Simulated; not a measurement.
# Mn3Sn: which magnetic order is lowest, part 2 of 2

Wanted: the moments of Mn3Sn and the energy of each order that was tried.

Plane-wave spin-polarised DFT; first run at PBE; each input names its own settings.

So far, largest site moment (μB): step 2 (run 1 (ferro ++++++)) 3.14; step 3 (run 2 (antiferro +−+−+−)) 2.97; step 4 (order 3, typed as antiferro ++−+−−) 3.20; step 5 (order 4, typed as antiferro q=(0,1/2,0) +−+−+−−+−+−+) 3.27.

In doubt: couplings from runs with rigid moments are approximate, which bears on exchange couplings and what follows from them.

### Step 6. Order 5, typed as antiferro q=(1/2,1/2,0) +−+−+−−+−+−+

Level of this step: PBE; plane-wave spin-polarised DFT, collinear, default PAW files, self-consistent single point.

This order needs a doubled cell of 16 atoms.

This run holds the same structure in another cell (a 5.670 → 11.340 Å, b 11.340 → 5.670 Å, γ 120.0 → 60.0°).

Input file input.yaml:

```yaml
crystal:
  lattice:
    - [11.34, 0.0, 0.0]
    - [2.835, 4.9103640395, 0.0]
    - [0.0, 0.0, 4.53]
  atoms:
    - { symbol: Mn, position: [0.0835, 0.666, 0.25], spin: 3.5 }
    - { symbol: Mn, position: [0.5835, 0.666, 0.25], spin: -3.5 }
    - { symbol: Mn, position: [0.667, 0.833, 0.75], spin: 3.5 }
    - { symbol: Mn, position: [0.167, 0.833, 0.75], spin: -3.5 }
    - { symbol: Mn, position: [0.0835, 0.167, 0.25], spin: 3.5 }
    - { symbol: Mn, position: [0.5835, 0.167, 0.25], spin: -3.5 }
    - { symbol: Mn, position: [0.9165, 0.334, 0.75], spin: -3.5 }
    - { symbol: Mn, position: [0.4165, 0.334, 0.75], spin: 3.5 }
    - { symbol: Mn, position: [0.333, 0.167, 0.25], spin: -3.5 }
    - { symbol: Mn, position: [0.833, 0.167, 0.25], spin: 3.5 }
    - { symbol: Mn, position: [0.9165, 0.833, 0.75], spin: -3.5 }
    - { symbol: Mn, position: [0.4165, 0.833, 0.75], spin: 3.5 }
    - { symbol: Sn, position: [0.8333333333, 0.6666666667, 0.25] }
    - { symbol: Sn, position: [0.3333333333, 0.6666666667, 0.25] }
    - { symbol: Sn, position: [0.1666666667, 0.3333333333, 0.75] }
    - { symbol: Sn, position: [0.6666666667, 0.3333333333, 0.75] }
magnetization:
  spin_polarized: true
kpoints:
  mp_grid: { grid: [4, 8, 8] }
hamiltonian:
  xc: pbe
scf:
  occupations: { method: fermi_dirac, width: 0.1 }
  lower_state_search: "off"
checkpoint:
  write: ground.run
  compress: false
  write_wavefunctions: false
  write_every: 100000
```

Started as:

```
$ dft run input.yaml --threads 4 --pin off --max-ram 8192MiB --backend cpu --events-out ev --progress --plain --runs-dir out
```

Numbers of over 12 decimals in the logs are rounded to 6 here.

The program printed:

```text
[...]
Crystal: 16 atoms, lattice volume = 252.246 Å³
Basis set: ecut = 420 eV, 4937 PW (Γ)
Bands: 167, of which v1, the nominal top of the filled ones, is band 118 counted from 1 (117 counted from 0)
Symmetry: 8 space group operations
[...]
k-points: 65 of 256
[...]
Starting moments: Σ|m| = 42 μB on 12 of 16 sites
[...]
Free energy (F): -70880.144661 eV
[...]
Internal energy: -70879.602471 eV  (E = F + TS)
E sigma→0 (E₀):  -70879.873566 eV
Entropy (-TS):   -0.542190 eV (-33.887 meV/atom)
Fermi energy:    15.261013 eV
[...]
[key lines of the parts left out:]
SCF converged after 14 iterations
Magnetization: 0.0000 μB (118.0000 up, 118.0000 down)
```

Run time: 72 s. Hardware: 4 threads of Arm Neoverse V1, shared host; peak memory 3.3 GiB; 4.7 min of CPU time.

The run ends antiferromagnetic, with moments up to 3.17 μB, 38.6 meV an atom below the first run in free energy.

### Step 7. Run 6 (antiferro +++−−−)

input.yaml, the sections that differ from step 6:

```yaml
crystal:
  lattice:
    - [5.67, 0.0, 0.0]
    - [-2.835, 4.9103640395, 0.0]
    - [0.0, 0.0, 4.53]
  atoms:
    - { symbol: Mn, position: [0.833, 0.666, 0.25], spin: 3.5 }
    - { symbol: Mn, position: [0.167, 0.833, 0.75], spin: 3.5 }
    - { symbol: Mn, position: [0.334, 0.167, 0.25], spin: 3.5 }
    - { symbol: Mn, position: [0.167, 0.334, 0.75], spin: -3.5 }
    - { symbol: Mn, position: [0.833, 0.167, 0.25], spin: -3.5 }
    - { symbol: Mn, position: [0.666, 0.833, 0.75], spin: -3.5 }
    - { symbol: Sn, position: [0.3333333333, 0.6666666667, 0.25] }
    - { symbol: Sn, position: [0.6666666667, 0.3333333333, 0.75] }
kpoints:
  mp_grid: { grid: [8, 8, 8] }
# magnetization, hamiltonian, scf, checkpoint: as in step 6
```

The program printed:

```text
[...]
Crystal: 8 atoms, lattice volume = 126.123 Å³
Basis set: ecut = 420 eV, 2451 PW (Γ)
Bands: 84, of which v1, the nominal top of the filled ones, is band 59 counted from 1 (58 counted from 0)
Symmetry: 4 space group operations
[...]
k-points: 105 of 512 (time reversal used)
[...]
Starting moments: Σ|m| = 21 μB on 6 of 8 sites
[...]
Per-site moments (μB) at R_I (Å): [(2.975696, 1.151946), (3.118290, 1.151946), (2.975696, 1.151946), (-2.975693, 1.151946), (-3.118296, 1.151946), (-2.975693, 1.151946), (0.00184474, 1.151946), (-0.00184434, 1.151946)]
Free energy (F): -35439.568638 eV
[...]
Internal energy: -35439.196759 eV  (E = F + TS)
E sigma→0 (E₀):  -35439.382698 eV
Entropy (-TS):   -0.371880 eV (-46.485 meV/atom)
Fermi energy:    15.188287 eV
[...]
[key lines of the parts left out:]
SCF converged after 17 iterations
Magnetization: -0.0000 μB (59.0000 up, 59.0000 down)
```

It took 1.7 min on 4 threads; peak memory 1.7 GiB; 6.6 min of CPU time.

The run ends antiferromagnetic, with moments up to 3.12 μB, 24.4 meV an atom above the first run in free energy.

### Step 8. The states side by side

Lowest of the starts tried; no proof of the ground state. Ranking, by row:

```csv
typed order,final state,order kept,energy over the lowest (meV an atom),energy (meV a magnetic atom),largest moment (μB),net moment (μB a cell),atoms
"antiferro q=(1/2,1/2,0) +-+-+--+-+-+",antiferromagnetic,yes,0,0,3.166,0,16
antiferro ++-+--,antiferromagnetic,yes,5.447,7.263,3.196,0,8
"antiferro q=(0,1/2,0) +-+-+--+-+-+",antiferromagnetic,yes,18.17,24.23,3.266,0,16
antiferro +-+-+-,antiferromagnetic,yes,23.48,31.31,2.969,0,8
ferro ++++++,ferromagnetic,yes,38.58,51.43,3.139,18.81,8
antiferro +++---,antiferromagnetic,yes,62.96,83.95,3.118,0,8
```

### Step 9. Against a Heisenberg model

Couplings from a run on the lowest state (rigid moments), the nearest shells, then any above a tenth of the largest J:

```csv
pair,distance (Å),mean J (meV),range within the shell (meV)
Mn–Mn,2.80,-11.9,2.0
Mn–Mn,2.83,-13.9,4.6
Mn–Mn,2.84,3.41,1.1
Mn–Mn,3.98,5.53,5.1
Mn–Mn,3.99,7.53,2.2
Mn–Mn,4.53,-3.19,0.87
Mn–Mn,4.88,-2.87,1.3
```

With E = −Σ J e·e over ordered pairs, summed pair by pair out to 4.91 Å, the orders cost (meV a magnetic atom):

```csv
typed order,self-consistent,from the couplings
"antiferro q=(1/2,1/2,0) +-+-+--+-+-+",0.0,0.0
antiferro ++-+--,7.3,-18.5
"antiferro q=(0,1/2,0) +-+-+--+-+-+",24.2,38.1
antiferro +-+-+-,31.3,52.8
ferro ++++++,51.4,119.9
antiferro +++---,83.9,109.0
```

### Step 10. Results

```yaml
lowest_state_found: antiferromagnetic (typed antiferro q=(1/2,1/2,0) +−+−+−−+−+−+)
largest_site_moment_in_that_state: 3.17 μB
net_moment_a_cell_in_that_state: 0 μB
next_state: antiferromagnetic, 7.26 meV a magnetic atom higher
```

**Reading.** Of the runs that finished, the antiferromagnetic state from the start «antiferro q=(1/2,1/2,0) +−+−+−−+−+−+» lies lowest, with moments up to 3.17 μB, 7.3 meV a magnetic atom below the next, another antiferromagnetic state. A coupling run on the lowest state with moments reads a negative rotation (-1132 meV a cell at q = (0.20, 0.20, 0.20) of its cell, a point of a coarse mesh), so another order, collinear or not, may lie lower; for orders in the ranking the self-consistent energies outweigh this reading. The couplings rank the orders otherwise than the self-consistent runs; why was not tested. These are free energies at a smearing of 0.1 eV; extrapolated to zero width the step to the next state is 12.0 meV a magnetic atom.

What this leaves open: Only free energies at a smearing of 0.1 eV are compared; with states at the Fermi level the differences shift at zero width. Only 6 distinct end states were reached, which is no proof of the ground state: further patterns and wavevectors are not in the ranking. Computed site moments are spin alone, inside a sphere; measured ones hold the orbital part as well. The cell is a database entry; whether it is the phase that this substance takes at low temperature was not checked, so the results belong to this structure alone. The program's own search for lower states was off in the run that this rests on.

Computed beside measured:

```
        quantity  measured            PBE
moment (Mn) (μB)         3  3.17 (+5.5 %)
```

Measured values from arxiv:1710.00062 (2017).

**Verdict.** The moment is off by +5.5 %. No cell relaxation is part of this session.

[Logs and program files are shortened in this print: banners, set-up blocks, solver, clock and traceback lines can be left out without a mark of their own.]

[Logs are printed without paths, hosts, clocks, repeated set-up lines and the standing remarks that a program may print on its own settings, such as how far it seeks lower states.]

[Hosts, paths, dates, database ids (printed as entryN), source tags and the programs' standing remarks are cut or masked in the printed files.]

[Where a cell is said to come from a database of computed structures, the database is the Materials Project.]
